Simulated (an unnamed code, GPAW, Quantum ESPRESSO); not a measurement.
# Bilayer TlF: surface electronic structure, part 7 of 7

How far below the vacuum do the levels of bilayer TlF lie, and where along the normal do they sit? Spin–orbit coupling is left out of the bands unless a step names it.

unnamed code, Quantum ESPRESSO 7.5 and GPAW 26.7.0; DFT, LDA, plane-wave PAW, default files, scalar-relativistic (the session's first sound run).

So far. Step 3 (Relaxation): Moves this large partly reflect the lattice, which isn't this functional's own: the parent crystal stands at -1.9 GPa. Step 4 (Layer-resolved bands, DOS and potential): The largest force component on a free atom is 0.040 eV/Å, a little over the usual target of 0.03 eV/Å.

### 10. GPAW with atomic orbitals

This step: DFT, LDA, PAW datasets of GPAW, numerical atomic orbitals (LCAO), scalar-relativistic (GPAW 26.7.0).

An atomic-orbital basis pays off in large cells; this run shows what it costs in accuracy.

File run.py:

```python
import json
import numpy as np
from ase import Atoms
from ase.parallel import paropen
from gpaw import GPAW, PW, FermiDirac, Mixer, MixerDif, setup_paths

atoms = Atoms(['Tl', 'F', 'Tl', 'F'],
              cell=[[3.775825, -0.0, 0.0], [-0.222642, 3.769255, 0.0], [0.0, 0.0, 18.04]],
              scaled_positions=[[-0.0, 0.0, 0.581789], [0.5, 0.5, 0.549378], [0.5, 0.5, 0.418211], [-0.0, -0.0, 0.450622]],
              pbc=(True, True, True))
params = dict(mode='lcao',
              xc='LDA',
              kpts={'size': (8, 8, 1), 'gamma': True},
              occupations=FermiDirac(0.02),
              nbands=-8,
              maxiter=200,
              txt='gs.txt',
              basis='dzp',
              h=0.2,
              mixer=Mixer(0.05, 8, 80))
atoms.calc = calc = GPAW(**params)
atoms.get_potential_energy()
ef = calc.get_fermi_level()
nk, ns = len(calc.get_ibz_k_points()), calc.get_number_of_spins()
out = dict(free=atoms.get_potential_energy(force_consistent=True), ef=ef, nel=calc.get_number_of_electrons(), cell=atoms.cell[:], frac=atoms.get_scaled_positions(wrap=False),
           eig=[[calc.get_eigenvalues(k, s) for k in range(nk)] for s in range(ns)], forces=atoms.get_forces(apply_constraint=False))
out['v'] = calc.get_electrostatic_potential().mean(axis=(0, 1))
out['site_potential'] = calc.get_atomic_electrostatic_potentials()
dos = calc.dos(shift_fermi_level=False)
e = ef + np.arange(-30, 12, 0.05)
out['e'], out['dos'] = e - ef, dos.raw_dos(e, width=0.12)
kpts = [[0.5, 0.0, 0.0], [0.458333, 0.0, 0.0], [0.416667, 0.0, 0.0], [0.375, 0.0, 0.0], ..., [0.027778, 0.027778, 0.0]]  # list cut here
bands = calc.fixed_density(kpts=kpts, symmetry='off', txt='bands.txt')
out['band_e'] = [[bands.get_eigenvalues(k, s) for k in range(len(kpts))] for s in range(ns)]
bands.write('bands.gpw', mode='all')
with paropen('out.json', 'w') as f:
    json.dump(out, f, default=lambda a: a.tolist())
```

On the command line:

```sh
$ OMP_NUM_THREADS=1 mpirun -n 4 gpaw python run.py > run.log
```

Numbers of over 12 decimals in the logs are rounded to 6 here.

The program printed:

```text
__  _  _
 | _ |_)|_||  |
 |__||  | ||/\| - 26.7.0

units:  Angstrom and eV
cores:  4
OpenMP: True

Versions:

Paths:

Git-hashes:

OMP_NUM_THREADS: 1

Environment variables:
  GPAW_CPUPY:          False
  GPAW_DEBUG:          False
  GPAW_MPI_BACKEND:    cgpaw
  GPAW_MPI_OPTIONS:    None
  GPAW_NO_C_EXTENSION: False
  GPAW_NO_GPU_MPI:     False
  GPAW_TRACE:          False
  GPAW_USE_GPUS:       False

Input parameters:
  mode=LCAO(),
  basis={'default': 'dzp'},
  h=0.2,
  kpts=MonkhorstPack(size=(8, 8, 1), gamma=True),
  maxiter=200,
  mixer=Pulay(name='pulay', nmaxold=8, beta=0.05, weight=80, sigma=0.015, g_ss=None),
  nbands=-8,
  occupations=Occupations(name='fermi-dirac', width=0.02, fixmagmom=False),
  xc=XC(name='LDA')

       Tl    F

       F     Tl

Atoms  # Å, Bohr magnetons
|   | symbol |        x |        y |         z |    initial magnetic moments |
|---|--------|----------|----------|-----------|-----------------------------|
| 0 |     Tl | 0.000000 | 0.000000 | 10.495474 | ( 0.0000,  0.0000,  0.0000) |
| 1 |      F | 1.776592 | 1.884627 |  9.910779 | ( 0.0000,  0.0000,  0.0000) |
| 2 |     Tl | 1.776592 | 1.884627 |  7.544526 | ( 0.0000,  0.0000,  0.0000) |
| 3 |      F | 0.000000 | 0.000000 |  8.129221 | ( 0.0000,  0.0000,  0.0000) |

Unit cell  # Å
| periodic |         x |         y |         z |   lengths |    angles |
|----------|-----------|-----------|-----------|-----------|-----------|
|      yes |  3.775825 | -0.000000 |  0.000000 |  3.775825 | 90.000000 |
|      yes | -0.222642 |  3.769255 |  0.000000 |  3.775825 | 90.000000 |
|      yes |  0.000000 |  0.000000 | 18.040000 | 18.040000 | 93.380414 |

Number of symmetries: 2
Symmetry operations  # r_c * U_cc + t_c -> r_c
|   | kind |            matrix            |
|---|------|------------------------------|
| 0 |  E   |  1, 0, 0,  0, 1, 0,  0, 0, 1 |
| 1 |  C2  | -1, 0, 0,  0,-1, 0,  0, 0, 1 |

BZ-sampling:
  Number of BZ points: 64
  Number of IBZ points: 34

  Monkhorst-Pack size: [8, 8, 1]
  Monkhorst-Pack shift: [0.0625, 0.0625, 0.0]

K-points  # in reciprocal-cell coordinates
|     |                                coordinates |     weight |
|-----|--------------------------------------------|------------|
|   0 | (  0.00000000,   0.00000000,   0.00000000) | 0.01562500 |
|   1 | (  0.00000000,   0.12500000,   0.00000000) | 0.03125000 |
|   2 | (  0.00000000,   0.25000000,   0.00000000) | 0.03125000 |
|   3 | (  0.00000000,   0.37500000,   0.00000000) | 0.03125000 |
|   4 | (  0.00000000,   0.50000000,   0.00000000) | 0.01562500 |
|   5 | (  0.12500000,  -0.37500000,   0.00000000) | 0.03125000 |
|   6 | (  0.12500000,  -0.25000000,   0.00000000) | 0.03125000 |
|   7 | (  0.12500000,  -0.12500000,   0.00000000) | 0.03125000 |
|   8 | (  0.12500000,   0.00000000,   0.00000000) | 0.03125000 |
|   9 | (  0.12500000,   0.12500000,   0.00000000) | 0.03125000 |
| ... |                                            |            |
[...]
basis functions: 72
Spin-components: 1 (collinear spins)
Bands:           28
Projectors:      22
Spin-degeneracy: 2
Datatype:        <class 'complex'>

  Storage: CPU
  Wave functions: 1_096_704 bytes (274_176 per core)

Parallelization:
  kpt:    4
  domain: 1
  band:   1

Density:
  Valence electrons: 40.0
  Components: 1
  Grid points: [20 20 92]
  Charge: 0.0  # |e|

Potential:
  Grid points: [20 20 92]

species:
  Tl:
    name:    Thallium
    Z:       81.0
    valence: 13
    core:    68
    charge:  0.0  # [|e|]
    file:    Tl.LDA.gz
    compensation charges:
      type: gauss
      rc: 0.38  # [Å]
      lmax: 2
    cutoffs:
      filter: 2.11  # [Å]
      core: 2.55  # [Å]
    projectors
    | kind |    occ | energy [eV] | rcut [Å] |
    |------|--------|-------------|----------|
    |   6s |  2.000 |      -9.777 |    1.212 |
    |   6p |  1.000 |      -2.584 |    1.270 |
    |   5d | 10.000 |     -15.654 |    1.191 |
    |    s |        |      17.435 |    1.212 |
    |    p |        |      24.627 |    1.270 |
    |    d |        |      11.557 |    1.191 |

    LCAO basis set for Tl:
      Name: dzp
      File: Tl.dzp.basis.gz
      Number of radial functions: 7
      Number of spherical harmonics: 23
        l=0, rc=7.3438 Bohr: 6s-sz confined orbital
        l=1, rc=11.0312 Bohr: 6p-sz confined orbital
        l=2, rc=4.8750 Bohr: 5d-sz confined orbital
        l=0, rc=4.2500 Bohr: 6s-dz split-valence wave
        l=1, rc=6.6250 Bohr: 6p-dz split-valence wave
        l=2, rc=2.9531 Bohr: 5d-dz split-valence wave
        l=2, rc=11.0312 Bohr: d-type Gaussian polarization
      Number of RI-basis functions 0

  F:
    name:    Fluorine
    Z:       9.0
    valence: 7
    core:    2
    charge:  0.0  # [|e|]
    file:    F.LDA.gz
    compensation charges:
      type: gauss
      rc: 0.20  # [Å]
      lmax: 2
    cutoffs:
      filter: 1.14  # [Å]
      core: 0.74  # [Å]
    projectors
    | kind |    occ | energy [eV] | rcut [Å] |
    |------|--------|-------------|----------|
    |   2s |  2.000 |     -29.647 |    0.635 |
    |   2p |  5.000 |     -11.293 |    0.635 |
    |    s |        |      -2.435 |    0.635 |
    |    p |        |      15.918 |    0.635 |
    |    d |        |       0.000 |    0.635 |

[...]
Bands:           28
Projectors:      22
Spin-degeneracy: 2
Datatype:        <class 'complex'>

  Storage: CPU
  Wave functions: 1_096_704 bytes (274_176 per core)

Parallelization:
  kpt:    4
  domain: 1
  band:   1

Density:
  Valence electrons: 40.0
  Components: 1
  Grid points: [20 20 92]
  Charge: 0.0  # |e|

Potential:
  Grid points: [20 20 92]

species:
  Tl:
    name:    Thallium
    Z:       81.0
    valence: 13
    core:    68
    charge:  0.0  # [|e|]
    file:    Tl.LDA.gz
    compensation charges:
      type: gauss
      rc: 0.38  # [Å]
      lmax: 2
    cutoffs:
      filter: 2.11  # [Å]
      core: 2.55  # [Å]
    projectors
    | kind |    occ | energy [eV] | rcut [Å] |
    |------|--------|-------------|----------|
    |   6s |  2.000 |      -9.777 |    1.212 |
    |   6p |  1.000 |      -2.584 |    1.270 |
    |   5d | 10.000 |     -15.654 |    1.191 |
    |    s |        |      17.435 |    1.212 |
    |    p |        |      24.627 |    1.270 |
    |    d |        |      11.557 |    1.191 |

    LCAO basis set for Tl:
      Name: dzp
      File: Tl.dzp.basis.gz
      Number of radial functions: 7
      Number of spherical harmonics: 23
        l=0, rc=7.3438 Bohr: 6s-sz confined orbital
        l=1, rc=11.0312 Bohr: 6p-sz confined orbital
        l=2, rc=4.8750 Bohr: 5d-sz confined orbital
        l=0, rc=4.2500 Bohr: 6s-dz split-valence wave
        l=1, rc=6.6250 Bohr: 6p-dz split-valence wave
        l=2, rc=2.9531 Bohr: 5d-dz split-valence wave
        l=2, rc=11.0312 Bohr: d-type Gaussian polarization
      Number of RI-basis functions 0

  F:
    name:    Fluorine
    Z:       9.0
    valence: 7
    core:    2
    charge:  0.0  # [|e|]
    file:    F.LDA.gz
    compensation charges:
      type: gauss
      rc: 0.20  # [Å]
      lmax: 2
    cutoffs:
      filter: 1.14  # [Å]
      core: 0.74  # [Å]
    projectors
    | kind |    occ | energy [eV] | rcut [Å] |
    |------|--------|-------------|----------|
    |   2s |  2.000 |     -29.647 |    0.635 |
    |   2p |  5.000 |     -11.293 |    0.635 |
    |    s |        |      -2.435 |    0.635 |
    |    p |        |      15.918 |    0.635 |
    |    d |        |       0.000 |    0.635 |

    LCAO basis set for F:
      Name: dzp
      File: F.dzp.basis.gz
      Number of radial functions: 5
      Number of spherical harmonics: 13
        l=0, rc=3.8594 Bohr: 2s-sz confined orbital
        l=1, rc=4.8750 Bohr: 2p-sz confined orbital
        l=0, rc=2.0156 Bohr: 2s-dz split-valence wave
        l=1, rc=2.6094 Bohr: 2p-dz split-valence wave
        l=2, rc=4.8750 Bohr: d-type Gaussian polarization
      Number of RI-basis functions 0

Reference energy: -1104893.592620  # eV

eigensolver:
  <gpaw.new.lcao.eigensolver.LCAOEigensolver object at 0x123f0437a390>
density mixing:
  Pulay-Mixer
  Linear mixing parameters: 0.05
  Old densities: 8
  Fourier metric: weight=80, sigma=0.015

occupation numbers:
  Fermi-Dirac:
    width: 0.0200  # eV

FastPoissonSolver using
    Stencil: 8*3+1=25 point O(h^6) finite-difference Laplacian
    FFT axes: [np.int64(0), np.int64(1), np.int64(2)]
    FST axes: []

xc functional:
  name: None
interpolation: tri-quintic # 5. degree polynomial

convergence criteria:
- Maximum [total energy] change in last 3 cyles: 0.0005 eV / valence electron
- Maximum integral of absolute [dens]ity change: 0.0001 electrons / valence electron
- Maximum integral of absolute [eigenst]ate change: 4e-08 eV^2 / valence electron
maximum number of iterations: 200

SCF iterations
|iter     |      energy | eigst |  dens |
|---------|-------------|-------|-------|
|iter:   1|  -16.675386 |      c|       |
|iter:   2|  -16.479196 |      c| -1.33 |
|iter:   3|  -15.955326 |      c| -1.37 |
|iter:   4|  -16.124981 |      c| -1.55 |
|iter:   5|  -15.915032 |      c| -1.62 |
|iter:   6|  -15.855933 |      c| -1.88 |
|iter:   7|  -15.856723 |      c| -2.47 |
|iter:   8|  -15.852909c|      c| -2.47 |
|iter:   9|  -15.852756c|      c| -3.12 |
|iter:  10|  -15.852647c|      c| -3.25 |
|iter:  11|  -15.852646c|      c| -4.02c|

Converged in 11 steps
Energy contributions relative to reference atoms: (reference = -1104893.592620)

Energy contributions:
  Kinetic:          35.467199
  Coulomb:         -34.672145
  Zero:              0.793262
  External:          0.000000
  Xc:              -17.440963
  Entropy:          -0.000000
  Spinorbit:         0.000000
  ----------------------------
  Free energy:     -15.852646
  Extrapolated:    -15.852646

dipole moment: (-25.341092, -26.882105, -0.000000)  # |e|*Ang

Fermi level: -2.170
Eigenvalues  # (at kpt = [0.000, 0.000, 0.000])
| band index |      eig [eV] | occ [0-2] |
|------------|---------------|-----------|
|          0 |       -23.868 |     2.000 |
|        ... |               |           |
|         12 |        -7.854 |     2.000 |
|         13 |        -7.138 |     2.000 |
|         14 |        -6.027 |     2.000 |
|         15 |        -5.840 |     2.000 |
|         16 |        -5.777 |     2.000 |
|         17 |        -5.452 |     2.000 |
|         18 |        -5.326 |     2.000 |
|         19 |        -3.840 |     2.000 |
|         20 |         0.976 |     0.000 |
|         21 |         1.597 |     0.000 |
|         22 |         5.683 |     0.000 |
|         23 |         5.892 |     0.000 |
|         24 |         6.090 |     0.000 |
|         25 |         6.166 |     0.000 |
|         26 |         6.282 |     0.000 |
|         27 |         7.432 |     0.000 |

Gap: 3.419 eV
Transition (v -> c):
  (s=0, k=4, n=19, [0.00, 0.50, 0.00]) -> (s=0, k=4, n=20, [0.00, 0.50, 0.00])
No difference between direct/indirect transitions

Forces  # eV/Ang
|       x |       y |        z |
|---------|---------|----------|
| 0.00000 | 0.00000 |  0.05217 |  # Tl   0
| 0.00000 | 0.00000 |  0.11407 |  # F    1
| 0.00000 | 0.00000 | -0.05217 |  # Tl   2
| 0.00000 | 0.00000 | -0.11407 |  # F    3


Max RSS: 302.793  # MiB
```

Numbers from this step:

- free energy: -15.85 eV
- Fermi energy: -2.170 eV
- gap on the k-mesh: 3.419 eV
- ionisation potential, upper face: 6.049 eV
- upper vacuum level less the lowest empty level (Kohn–Sham affinity): 2.630 eV
- ionisation potential, lower face: 6.049 eV

A(k,E), total over k along the path and E. Zero: valence-band maximum.

Ten even steps from '0' (0.04 eV⁻¹) to '9' (4.21 eV⁻¹), each cell a mean:
```
001432333333223444443332123223
014112222210000100000000001222
341000000000000000000000000000
310000000000000000000000000000
000000000000000000000000000000
000000000000000000000000000000
000000000000000000000000000000
000000000000000000000000000000
100000000000000000000000000000
542110000001222221111233211000
123322222222223344445433332222
001321111112321111111001122111
332233212332222110001122222321
999877777777665543234566777677
222467888765444566655543455788
000011122222333358985332111112
000011232211123565445421000123
112333222334454210001354333332
554332222222110000000012333222
000000000000000000000000000000
000000000000000000000000000000
000000000000000000000000000000
```
Columns: k along the path (Å⁻¹) from 0 to 3.19 (not evenly spaced); rows upwards: E (eV) from -6.60 to 4.96.

Peaks of A(k,E) at the labelled points: for each region the eleven nearest the zero at most, each over 6 % of that point's highest, and the highest may be left out; weight and spread sum the levels within three half widths or 0.3 eV, so near peaks share levels. Peaks of the spectral function, the first 40 of 59 rows:

```csv
point,weight on,E (eV),A (1/eV),weight near the peak,rms spread of levels (eV)
S,total,-4.74,3.22,2,0
S,total,-2.08,5.423,4,0.086
S,total,0,3.26,2,0
S,total,3.42,3.217,2,0
S,top,-4.74,1.348,0.837,0
S,top,-2.08,2.247,1.654,0.086
S,top,0,1.542,0.949,0
S,top,3.42,1.441,0.896,0
S,middle,-4.74,0.995,0.617,0
S,middle,-2.08,2.046,1.514,0.086
S,middle,0,0.6,0.36,0
S,middle,3.42,0.611,0.379,0
Γ,total,-4.58,1.783,1,0
Γ,total,-3.86,1.873,1,0
Γ,total,-2.56,4.52,5,0.258
Γ,total,-2.16,3.75,5,0.258
Γ,total,-0.58,1.702,1,0
Γ,total,4.26,1.752,1,0
Γ,total,4.86,1.752,1,0
Γ,top,-4.58,0.755,0.424,0
Γ,top,-3.86,0.782,0.416,0
Γ,top,-2.54,1.923,2.173,0.259
Γ,top,-2.16,1.666,2.173,0.259
Γ,top,-0.58,0.734,0.431,0
Γ,top,4.26,0.736,0.416,0
Γ,top,4.86,0.802,0.462,0
Γ,middle,-4.58,0.441,0.241,0
Γ,middle,-3.86,0.517,0.271,0
Γ,middle,-2.54,1.554,1.799,0.263
Γ,middle,-2.16,1.373,1.799,0.263
Γ,middle,-0.58,0.372,0.209,0
Γ,middle,4.24,0.449,0.265,0
Γ,middle,4.86,0.303,0.163,0
N,total,-3.34,4.993,4,0.132
N,total,-2.52,3.508,3,0.284
N,total,-0.66,2.275,2,0.138
N,total,-0.48,2.266,2,0.138
N,total,4.98,3.483,2,0.009
N,top,-3.36,2.032,1.6,0.131
N,top,-2.52,1.578,1.287,0.273
```

From the valence-band maximum. The planar mean, electrostatic potential by z:

| z (Å) | planar mean, electrostatic potential (eV) |
| --- | --- |
| 0 | 6.05 |
| 1 | 6.05 |
| 2 | 6.05 |
| 3 | 6.05 |
| 4 | 6.05 |
| 5 | 6.02 |
| 6 | 5.55 |
| 7 | -2.17 |
| 8 | -9.81 |
| 9 | 5.04 |
| 10 | -9.48 |
| 11 | -3.00 |
| 12 | 5.49 |
| 13 | 6.02 |
| 14 | 6.05 |
| 15 | 6.05 |
| 16 | 6.05 |
| 17 | 6.05 |

The DOS has structure finer than the step of the table below, so its rows give means over 1 eV, whole bins alone (the curve runs from -21.9 to 7.9 eV). Peaks (eV: height): -20.4: 14.4, -8.7: 55.3, -2.0: 9.94.

Table of DOS by E, zero at the valence-band maximum; means over each step:

| E (eV) | DOS (states/eV/cell) |
| --- | --- |
| -21 | 1.22 |
| -20 | 2.78 |
| -19 | 0 |
| -18 | 0 |
| -17 | 0 |
| -16 | 0 |
| -15 | 0 |
| -14 | 0 |
| -13 | 0 |
| -12 | 0 |
| -11 | 0 |
| -10 | 0 |
| -9 | 18.8 |
| -8 | 1.25 |
| -7 | 0 |
| -6 | 0 |
| -5 | 1.76 |
| -4 | 2.19 |
| -3 | 2.39 |
| -2 | 5.89 |
| -1 | 1.21 |
| 0 | 2.56 |
| 1 | 0 |
| 2 | 0 |
| 3 | 0.113 |
| 4 | 1.60 |
| 5 | 2.42 |
| 6 | 3.20 |
| 7 | 1.62 |

Levels are drawn here with a half width of 0.2 eV, so heights of A(k,E) don't compare between steps with other widths.

### 11. One cell, several programs

Each program ran the same cell and functional with its own potentials and basis. Levels are from each run's zero of energy. The LCAO run uses a double-zeta polarised basis, which isn't converged: its levels can miss those of plane waves by tenths of an eV or more, filled ones included.

```
                             quantity  unnamed    QE   GPAW  GPAW LCAO
ionisation potential, upper face (eV)    6.11   6.12   6.12       6.05
                      level at S (eV)   -2.15  -2.15  -2.20      -2.17
                      level at S (eV)   -1.99  -1.98  -2.03      -2.00
                      level at S (eV)    0.00   0.00   0.00       0.00
                      level at S (eV)    3.42   3.42   3.37       3.42
                      level at Γ (eV)   -2.50  -2.49  -2.54      -2.50
                      level at Γ (eV)   -2.18  -2.17  -2.23      -2.18
                      level at Γ (eV)   -2.07  -2.06  -2.12      -2.05
                      level at Γ (eV)   -0.57  -0.57  -0.59      -0.57
                      level at N (eV)   -2.52  -2.52  -2.50      -2.54
                      level at N (eV)   -2.45  -2.45  -2.50      -2.46
                      level at N (eV)   -0.69  -0.69  -0.68      -0.70
                      level at N (eV)   -0.42  -0.42  -0.41      -0.42
```

### 12. Summary of results

| Item | Value |
| --- | --- |
| ionisation potential | 6.11 eV |
| electron affinity (Kohn–Sham) | 2.69 eV |
| Tl 5d centre of the filled part above −10 eV, from the plotted curve, layer 1 | -8.53 eV |

The valence top of bilayer TlF lies 6.11 eV below the vacuum and the lowest empty level 2.69 eV. The gap on the path is nearly direct (the least direct gap, at S, is within 0.03 eV). The scalar-relativistic gap is 1.64 eV wider than in the crystal as given, the usual direction, since the bands that disperse along the stacking narrow in few sheets; relaxation of the sheet may add to it. At 1486.7 eV the valence spectrum has its highest listed peak within 13 eV at 8.6 eV (Tl 5d). The shell named is the one with most of the intensity, cross sections included, not always the one with most states there. The plane-wave programs agree on the ionisation potential, upper face to 0.01 eV. Over the 12 levels in this table, those of QE differ from the unnamed code's by 0.005 eV on average and 0.008 eV at most, matching each to the nearest level within 0.3 eV. Over the 12 levels in this table, those of GPAW differ from the unnamed code's by 0.033 eV on average and 0.057 eV at most, matching each to the nearest level within 0.3 eV. Over the 12 levels in this table, those of GPAW LCAO differ from the unnamed code's by 0.008 eV on average and 0.020 eV at most, matching each to the nearest level within 0.3 eV. The in-plane lattice is the parent's, not this functional's own, and band edges are sensitive to such strain. Semilocal functionals put filled localised shells such as Tl 5d too near the top of the filled states. Spin–orbit coupling is left out, which matters for the heavy atoms here. The affinity uses the Kohn–Sham gap, which is too small, so the true affinity is lower and the true ionisation potential usually higher.

[Logs are printed without paths, hosts, clocks, repeated set-up lines and the standing remarks that a program may print on its own settings, such as how far it seeks lower states.]

[Hosts, paths, dates, database ids (printed as entryN), source tags and the programs' standing remarks are cut or masked in the printed files.]

[Maps of the electrostatic potential energy from the unnamed code leave out the sawtooth potential of an applied field or a dipole correction, so their vacuum need not be flat; work functions include it.]
